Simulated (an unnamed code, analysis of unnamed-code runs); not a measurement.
# BP (F-43m): Zn_B, q = 0, part 2 of 2

How does the lattice of BP (F-43m) respond to Zn_B at charge 0, and which states lie at the filling edge? The model is a cell of 64 host atoms with 1 B taken out and 1 Zn put in.

unnamed code; plane-wave PAW DFT, LDA; relaxation and single points of a defect supercell.

So far: The structure; Geometry, LDA.

### Step 3. Single point

Level of this step: plane-wave PAW DFT, LDA; single point of a neutral defect supercell on the structure relaxed with LDA (unnamed code).

Defect states can disperse in a cell of this size, so the energy is taken again at a 2×2×2 shifted mesh, on the relaxed structure. This run also reports how far each state near the gap is spread, and the spin density at the nuclei.

The sampling is now a 2×2×2 shifted mesh.

q0_M1.point/input.yaml

```yaml
crystal:
  checkpoint: "../q0_M1.relax_smeared.run"
  host: checkpoint
basis:
  ecutwfc: 420
  xc_grid: 2
hamiltonian:
  xc: lda
kpoints:
  mp_grid: { grid: [2, 2, 2], shift: [0.5, 0.5, 0.5] }
magnetization:
  spin_polarized: true
  initial_magnetization: 1
  spin_locking: { lock_magnetization: hard }
scf:
  occupations: { method: fermi_dirac, width: 0.01 }
  max_iter: 80
output:
  forces: true
  eigenvalues: true
  charged_corrections:
    epsilon: 9.3
    static_epsilon: 9.45
    defect_position: [0.5, 0.5, 0.5]
  eigenstates: { localisation: true }
  populations: true
  efg: {}
checkpoint:
  write: "../q0_M1.point.run"
  compress: false
  write_wavefunctions: false
  write_every: 100000
```

On the command line:

```sh
dft run input.yaml --threads 4 --pin off --max-ram 8478MiB --backend cpu --events-out ev --progress --plain --runs-dir out
```

Numbers of over 12 decimals in the logs are rounded to 6 here.

The log of the run:

```text
[...]
Warning: at least one further symmetry operation maps every atom of the structure, as the run holds it, onto an atom to within 3.06e-5 (fractional), and is not used: no operation is sought that the atoms, as the run holds them, miss by more than 2.00e-5, [...]
crystal.checkpoint: the structure is that of <dir>, a `relax` run, at its step 10: its result, under lda at a charge of 0 e; 64 atoms read, 0 with a starting moment; no density is read with it (checkpoint.read); crystal.structure_sha256 for this input is
[...]
Crystal: 64 atoms, lattice volume = 724.303 Å³
Basis set: ecut = 420 eV, 14147 PW (Γ), exchange–correlation on 128×128×128 points (8 copies of the dense FFT grid, shifted against one another)
Bands: 197, of which v1, the nominal top of the filled ones, is band 133 counted from 1 (132 counted from 0)
Symmetry: 1 space group operations
[...]
k-points: 4 of 8 (time reversal used)
[...]
Starting moments: Σ|m| = 1 μB on 64 of 64 sites
[...]
SCF iter   1: F=—  HF=-31171.910789 eV  |F-HF|=—  |Δ(HF+E_count)|=         —  Δρ=4.75e-2 (↑4.75e-2 ↓4.70e-2)  dr2=7.14e1  dr2_m=1.43e-2  M=1.000 μB ∫|m|=1.000 μB  β_m=0.30  ethr=3.10e-3  ⟨swp⟩=7.0  Hψ=7887  notcnv=0  defer=190
[...]
SCF iter  10: F=-31145.789263 eV  HF=-31145.789263 eV  |F-HF|=4.71e-9  |Δ(HF+E_count)|=   3.49e-9  Δρ=3.74e-7 (↑3.27e-7 ↓3.74e-7)  dr2=7.00e-9  dr2_m=5.34e-11  M=1.000 μB ∫|m|=1.004 μB  ethr=3.67e-11  ⟨swp⟩=2.0  Hψ=4313  notcnv=0
SCF 1 converged in 10 iterations: F = -31145.789263 eV  dr2 = 7.00e-9
[...]
SCF converged after 10 iterations
Stability checked in part: among states of this total moment the steps that led to this state did not find it unstable. No probe was made; neither looks for a lower state of another moment (fixed_total_moment; see scf.lower_state_search)
Magnetization: 1.0000 μB (133.0000 up, 132.0000 down)
Absolute magnetization: 1.0040 μB (∫|ρ↑−ρ↓|, with the PAW one-centre terms)
[...]
Per-site moments (μB) at R_I (Å): [(0.005432, 0.802013), (0.0031359, 0.800026), (0.00428542, 0.799847), [... 61 left out ...]
Free energy (F): -31145.789263 eV
[...]
Internal energy: -31145.783125 eV  (E = F + TS)
E sigma→0 (E₀):  -31145.786194 eV
Entropy (-TS):   -0.006138 eV (-0.096 meV/atom)
Fermi energy:    9.563582 (↑ 10.398487, ↓ 9.551914) eV
[...]
--- Forces (eV/Å), atoms counted from 1 ---
  atom   1  B      0.05491751     0.05498213     0.05546719
  atom   2  B      0.08585457     0.07707589     0.04182736
  [... 5 atoms left out ...]
  atom   8  P     -0.08788088    -0.08815657    -0.12754993
  [... 10 atoms left out ...]
  atom  19  B      0.13755988     0.13756886     0.04434901
  [... 8 atoms left out ...]
  atom  28  B      0.13794196     0.04192148     0.13867876
  [... 2 atoms left out ...]
  atom  31  P     -0.08865864    -0.12384701    -0.08836927
  [... 10 atoms left out ...]
  atom  42  B     -0.02592168     0.06713959     0.06781630
  [... 1 atom left out ...]
  atom  44  B      0.06688528    -0.02638558     0.06754331
  [... 1 atom left out ...]
  atom  46  P     -0.11757509    -0.11808808    -0.11958611
  [... 6 atoms left out ...]
  atom  53  P     -0.12405930    -0.08866450    -0.08766075
  [... 3 atoms left out ...]
  atom  57  Zn     0.08275134     0.08357317     0.08357539
  [... 1 atom left out ...]
  atom  59  B      0.06732998     0.06714268    -0.02388332
  [... 5 atoms left out ...]
  max |Σ_I F_I| component: 2.72e-5 eV/Å
--- PAW observables at the nuclei: V_zz in 10²¹ V/m², potentials from the cell's mean, atoms counted from 1 ---
  [... 14 lines on atoms farther from the defect left out ...]
  atom   8  P  V_zz =    -4.740083   η = 0.2306   by run symmetry: allowed
            electrostatic potential = -1497.267979 V   contact ρ = 15875.337381 e/Å³   contact ρ_s (e/Å³): all electrons +0.022010, valence +0.028762
  [... 20 lines on atoms farther from the defect left out ...]
  atom  19  B  V_zz =    -0.065623   η = 0.4227   by run symmetry: allowed
[...]
atom  28  B  V_zz =    -0.066650   η = 0.3968   by run symmetry: allowed
[...]
atom  31  P  V_zz =    -4.752684   η = 0.2286   by run symmetry: allowed
[...]
atom  42  B  V_zz =    -0.124432   η = 0.9704   by run symmetry: allowed
[...]
atom  44  B  V_zz =    -0.124302   η = 0.9698   by run symmetry: allowed
[...]
atom  46  P  V_zz =    -1.439322   η = 0.0037   by run symmetry: allowed
[...]
atom  53  P  V_zz =    -4.755899   η = 0.2283   by run symmetry: allowed
[...]
atom  57  Zn V_zz =    +5.001981   η = 0.0054   by run symmetry: allowed
[...]
atom  59  B  V_zz =    -0.123775   η = 0.9841   by run symmetry: allowed
[...]
--- Band table (eV; the first three rows and the last of 8) ---
[...]
[... further k-points left out ...]
--- Löwdin populations: 64 sites ---
  site symbol       q [e]    m [muB]
     0      B      3.7049     0.0090
     1      B      3.7054     0.0053
  [... 5 atoms left out ...]
     7      P      4.7243     0.0561
  [... 10 atoms left out ...]
    18      B      3.7078     0.0226
  [... 8 atoms left out ...]
    27      B      3.7078     0.0225
  [... 2 atoms left out ...]
    30      P      4.7247     0.0557
  [... 10 atoms left out ...]
    41      B      3.7104     0.0179
  [... 1 atom left out ...]
    43      B      3.7104     0.0179
  [... 1 atom left out ...]
    45      P      4.6418     0.1699
  [... 6 atoms left out ...]
    52      P      4.7247     0.0556
  [... 3 atoms left out ...]
    56     Zn     10.6766     0.0137
  [... 1 atom left out ...]
    58      B      3.7104     0.0180
  [... 5 atoms left out ...]
  spilling = 0.008603 (of n_electrons = 265.000000)
```

Elapsed: 38 s, on 4 threads of Intel Xeon 6975P-C (Granite Rapids), shared host; peak memory 3.1 GiB.

Under LDA at a 2×2×2 shifted mesh the largest force component on this structure is 0.20 eV/Å, so it isn't at rest in these settings.

States next to the filling edge at the first k-point, on the run's own zero (eigenstates.tsv). The participation number counts the atoms that a state is spread over, of 64; bands count from 0.

```tsv
spin	band	energy (eV)	occupation	participation	largest share on	share
down	126	8.242	1.00	43.9	B1	0.06
down	127	8.439	1.00	54.7	B17	0.03
down	128	8.762	1.00	12.6	P8	0.22
down	129	8.798	1.00	48.2	P31	0.04
down	130	8.864	1.00	44.8	P46	0.06
down	131	9.535	0.85	22.8	P31	0.10
down	132	9.656	0.00	23.5	P46	0.13
down	133	11.243	0.00	59.4	B3	0.02
down	134	11.269	0.00	60.0	P29	0.02
down	135	11.274	0.00	60.9	P64	0.02
down	136	11.781	0.00	61.2	P21	0.02
up	127	8.419	1.00	54.7	B17	0.03
up	128	8.713	1.00	12.6	P8	0.22
up	129	8.776	1.00	47.7	P31	0.04
up	130	8.822	1.00	44.8	P46	0.06
up	131	9.496	1.00	23.9	P31	0.10
up	132	9.575	1.00	26.5	P46	0.12
up	133	11.230	0.00	59.5	B3	0.02
up	134	11.257	0.00	60.0	P29	0.02
up	135	11.260	0.00	60.9	P64	0.02
up	136	11.767	0.00	61.2	P21	0.02
up	137	11.788	0.00	63.1	P62	0.02
```

Valence electrons by atom (Löwdin), nearest atoms first, with the excess over far atoms of the same element, which can also hold differences between inequivalent host sites (the log counts sites from 0):

```tsv
atom	distance from the centre (Å)	electrons	excess
Zn57	0.03	10.677	-
P31	2.15	4.725	0.510
P8	2.16	4.724	0.509
P53	2.16	4.725	0.510
P46	2.17	4.642	0.427
B42	3.20	3.710	-0.002
B59	3.21	3.710	-0.002
B44	3.21	3.710	-0.002
```

The largest moments in the atoms' spheres: P46 0.05, Zn57 0.04, P8 0.02, P31 0.02, P53 0.02, B19 0.01 μB.

Contact couplings A = (2/3) μ0 ge μB gN μN ρs / (2S h), for each element's most abundant magnetic isotope:

```tsv
atom	isotope	distance from the centre (Å)	contact spin density (e/Å³)	A (MHz)
P46	31P	2.17	0.146	39.1
P48	31P	4.92	0.0330	8.8
P47	31P	4.92	0.0330	8.8
P45	31P	4.92	0.0330	8.8
P8	31P	2.16	0.0220	5.9
P31	31P	2.15	0.0215	5.8
P53	31P	2.16	0.0214	5.7
P24	31P	3.72	-0.0135	-3.6
P21	31P	3.71	-0.0135	-3.6
P23	31P	3.72	-0.0135	-3.6
```

### Step 4. A twin run

The first relaxation is repeated from another random start, with a change in its input.

q0_M1.try0/input.yaml

```yaml
crystal:
  lattice:
    - [8.98063008, 0.0, 0.0]
    - [0.0, 0.0, -8.98063008]
    - [0.0, 8.98063008, 0.0]
  atoms:
    - { symbol: B, position: [0.0, 0.0, 0.0] }
    - { symbol: B, position: [0.0, 0.25, 0.25] }
[... 5 atom lines left out ...]
    - { symbol: P, position: [0.375, 0.375, 0.375] }
[... 3 atom lines left out ...]
    - { symbol: B, position: [0.25, 0.25, 0.5] }
[... 6 atom lines left out ...]
    - { symbol: B, position: [0.25, 0.5, 0.25] }
[... 7 atom lines left out ...]
    - { symbol: B, position: [0.25, 0.5, 0.75] }
[... 3 atom lines left out ...]
    - { symbol: P, position: [0.375, 0.625, 0.625] }
[... 10 atom lines left out ...]
    - { symbol: B, position: [0.5, 0.25, 0.75] }
[... 1 atom line left out ...]
    - { symbol: B, position: [0.75, 0.25, 0.5] }
[... 1 atom line left out ...]
    - { symbol: P, position: [0.625, 0.375, 0.625] }
[... 3 atom lines left out ...]
    - { symbol: B, position: [0.5, 0.75, 0.25] }
    - { symbol: B, position: [0.75, 0.5, 0.25] }
[... 1 atom line left out ...]
    - { symbol: P, position: [0.625, 0.625, 0.375] }
[... 3 atom lines left out ...]
    - { symbol: Zn, position: [0.5, 0.5, 0.5] }
[... 6 atom lines left out ...]
    - { symbol: P, position: [0.875, 0.875, 0.875] }
  host:
    repeats: [2, 2, 2]
    atoms:
      - { symbol: B, position: [0.0, 0.0, 0.0] }
      - { symbol: B, position: [0.0, 0.5, 0.5] }
      # ... 6 more atoms of the perfect host
basis:
  ecutwfc: 420
  xc_grid: 2
hamiltonian:
  xc: lda
kpoints:
  mp_grid: { grid: [1, 1, 1] }
magnetization:
  spin_polarized: true
  initial_magnetization: 1
  spin_locking: { lock_magnetization: hard }
scf:
  occupations: { method: fermi_dirac, width: 0.01 }
  max_iter: 80
output:
  forces: true
  charged_corrections:
    epsilon: 9.3
    static_epsilon: 9.45
    defect_position: [0.5, 0.5, 0.5]
relax:
  f_tol: 0.01
  max_steps: 40
  random_displacement: { amplitude: 0.05, seed: 7682 }
  constraints:
    - { sites: [0, 1, 2, 3, 4, 5, 6, 8, 9, 10, 11, 12, 13, 14, 15, 16, 17, 18, 19, 20, 21, 22, 23, 24, 25, 26, 27, 28, 29, 31, 32, 33, 34, 35, 36, 37, 38, 39, 40, 41, 42, 43, 44, 46, 47, 48, 49, 50, 51, 53, 54, 55, 57, 58, 59, 60, 61, 62, 63], fix: xyz }
```

The log of the run:

```text
[...]
Crystal: 64 atoms, lattice volume = 724.303 Å³
Basis set: ecut = 420 eV, 14147 PW (Γ), exchange–correlation on 128×128×128 points (8 copies of the dense FFT grid, shifted against one another)
Bands: 197, of which v1, the nominal top of the filled ones, is band 133 counted from 1 (132 counted from 0)
Symmetry: 1 space group operations
k-points: 1
[...]
Starting moments: Σ|m| = 1 μB on 64 of 64 sites
[...]
SCF iter   1: F=—  HF=-31163.836068 eV  |F-HF|=—  |Δ(HF+E_count)|=         —  Δρ=4.90e-2 (↑4.90e-2 ↓4.80e-2)  dr2=7.51e1  dr2_m=5.02e-3  M=1.000 μB ∫|m|=1.001 μB  β_m=0.30  ethr=3.10e-3  ⟨swp⟩=8.0  Hψ=1972  notcnv=0  defer=44
[...]
SCF iter  10: F=-31136.261161 eV  HF=-31136.261162 eV  |F-HF|=8.38e-8  |Δ(HF+E_count)|=   6.74e-8  Δρ=2.32e-6 (↑1.60e-6 ↓2.32e-6)  dr2=1.14e-7  dr2_m=3.73e-9  M=1.000 μB ∫|m|=1.028 μB  ethr=1.63e-10  ⟨swp⟩=3.0  Hψ=855  notcnv=0
SCF 1 converged in 10 iterations: F = -31136.261161 eV  dr2 = 1.14e-7
[...]
relax step   1: F+E_penalty+E_count = -31136.26116145 eV  Δ(F+E_penalty+E_count) = +0.000e0 eV  max|allowed force component| = 5.651e0 eV/Å  Δτ_max = 0.0000 Å  (10 SCF iters, dr2 threshold 2.50e-6 eV, accepted)
[...]
relax step   2: F+E_penalty+E_count = -31138.57842917 eV  Δ(F+E_penalty+E_count) = -2.317e0 eV  max|allowed force component| = 1.258e0 eV/Å  Δτ_max = 0.1649 Å  (7 SCF iters, dr2 threshold 1.00e-4 eV, accepted)
[...]
[... 7 atoms left out ...]
  atom  27  B     -0.60187652     0.60201127    -0.07576500
  [... 3 atoms left out ...]
  atom  31  P     -0.00884509     0.00892017    -0.00813370
  [... 10 atoms left out ...]
  atom  42  B      0.07596794     0.60316261     0.60339776
  [... 1 atom left out ...]
  atom  44  B      0.60277801     0.07576492     0.60276430
  [... 1 atom left out ...]
  atom  46  P      0.00969358     0.00887228     0.00816010
  [... 6 atoms left out ...]
  atom  53  P      0.00967105    -0.00900620    -0.00797681
  [... 3 atoms left out ...]
  atom  57  Zn    -0.00075519     0.00014749    -0.00007860
[...]
max |Σ_I F_I| component: 4.58e-5 eV/Å
--- Band table (eV) ---
[...]
--- Relaxed structure (5 steps of the walk, 5 accepted, 0 SCFs on fresh bases) ---
  F+E_penalty+E_count = -31138.70897377 eV   max|allowed force component| = 9.694e-3 eV/Å
  atoms:
    - { symbol: B, position: [0.0, 0.0, 0.0] }
    - { symbol: B, position: [0.0, 0.250000, 0.250000] }
[...]
- { symbol: P, position: [0.362861, 0.362862, 0.362872] }
[...]
- { symbol: B, position: [0.250000, 0.250000, 0.500000] }
[...]
- { symbol: B, position: [0.250000, 0.500000, 0.250000] }
[...]
- { symbol: B, position: [0.250000, 0.500000, 0.750000] }
[...]
- { symbol: P, position: [0.362863, 0.637138, 0.637135] }
    [... 10 atoms left out ...]
    - { symbol: B, position: [0.500000, 0.250000, 0.750000] }
    [... 1 atom left out ...]
    - { symbol: B, position: [0.750000, 0.250000, 0.500000] }
    [... 1 atom left out ...]
    - { symbol: P, position: [0.637127, 0.362860, 0.637137] }
    [... 6 atoms left out ...]
    - { symbol: P, position: [0.637128, 0.637141, 0.362867] }
    [... 3 atoms left out ...]
    - { symbol: Zn, position: [0.500009, 0.500000, 0.499998] }
    [... 7 atoms left out ...]
[key lines of the parts left out:]
SCF converged after 2 iterations
Magnetization: 1.0000 μB (133.0000 up, 132.0000 down)
Free energy (F): -31138.708974 eV
Fermi energy:    10.035824 (↑ 10.421134, ↓ 10.035824) eV
```

Wall time 13 s (4 threads); peak memory 1.1 GiB; 47 s of CPU time.

The run converged with other settings, drawn as a test and not checked for convergence; the results below rest on the first set.

What was changed: neighbours alone relax (within 2.8 A).

Its energy stands 0.351 eV above that of the sound run, in free energy, which holds the smearing's entropy term.

From the caveats of place-levels on the LDA run of this state at a 2×2×2 shifted mesh, each cut to its opening words:

- charge 0 (1 μB): its alignment with the host at atomic sites is doubtful: the mean over the far sites moves by -0.0592 eV from their farther parts to their nearer, more than [...]
- charge 0 (1 μB): its sublattices stand up to 0.0035 Å off the host's, which by the two runs' forces adds about +0.01 eV to its energy against the host's, and moves the band [...]
- charge 0 (1 μB): its moments are held at its close (magnetization.spin_locking), by a field of 0.012 eV a Bohr magneton, and its energy and levels are of the state that this [...]

### Step 5. What came out

```json
{
  "charge": "0",
  "total moment": "1.00 μB, locked in the input",
  "energy gained in the first finished relaxation of this state as set up": "3.53 eV, from the randomly displaced start",
  "largest displacement from the ideal sites": "0.22 Å",
  "neighbours of Zn57": "P 2.15, P 2.15, P 2.15, P 2.19, B 3.20, B 3.20, B 3.20, B 3.23, B 3.23, B 3.23, B 3.23, B 3.23, B 3.23, B 3.23 Å",
  "move of Zn57 off its site": "0.03 Å",
  "states at the filling edge": "filled in part"
}
```

In words: At charge 0 the cell relaxes by 3.53 eV from its start (a figure that depends in part on that start) in its first finished relaxation; after the last one (LDA) atoms stand up to 0.22 Å from the ideal sites. place-levels (LDA) holds charge 0 at 1 μB, and puts (0/−1) at 0.15 eV above the valence top, with a gap of 1.14 eV. The energy fell by 3.527 eV from the randomly displaced start; against the sites as typed, P46 ends farthest off, by 0.22 Å, once the mean shift is taken out. Under LDA at a 2×2×2 shifted mesh, some levels at the filling edge are filled in part, under a smearing of 0.01 eV. Under LDA the spin or a carrier reads as spread out; as far as it is, those hyperfine couplings shrink as the cell grows and aren't those of a centre alone. What this leaves open: the images are only 9.0 Å apart; LDA makes the gap too small and tends to spread out bound carriers; force components of up to 0.20 eV/Å remain in a run at the final settings.

[Logs are printed without paths, hosts, clocks, repeated set-up lines and the standing remarks that a program may print on its own settings, such as how far it seeks lower states.]

[Hosts, paths, dates, database ids (printed as entryN), source tags and the programs' standing remarks are cut or masked in the printed files.]

[A defect's name tells the site on which it was built; relaxed atoms can leave that site.]

[For some hosts the program warned that the k-mesh of the response run may be too coarse for force constants and the static dielectric constant; such warnings are not shown here.]
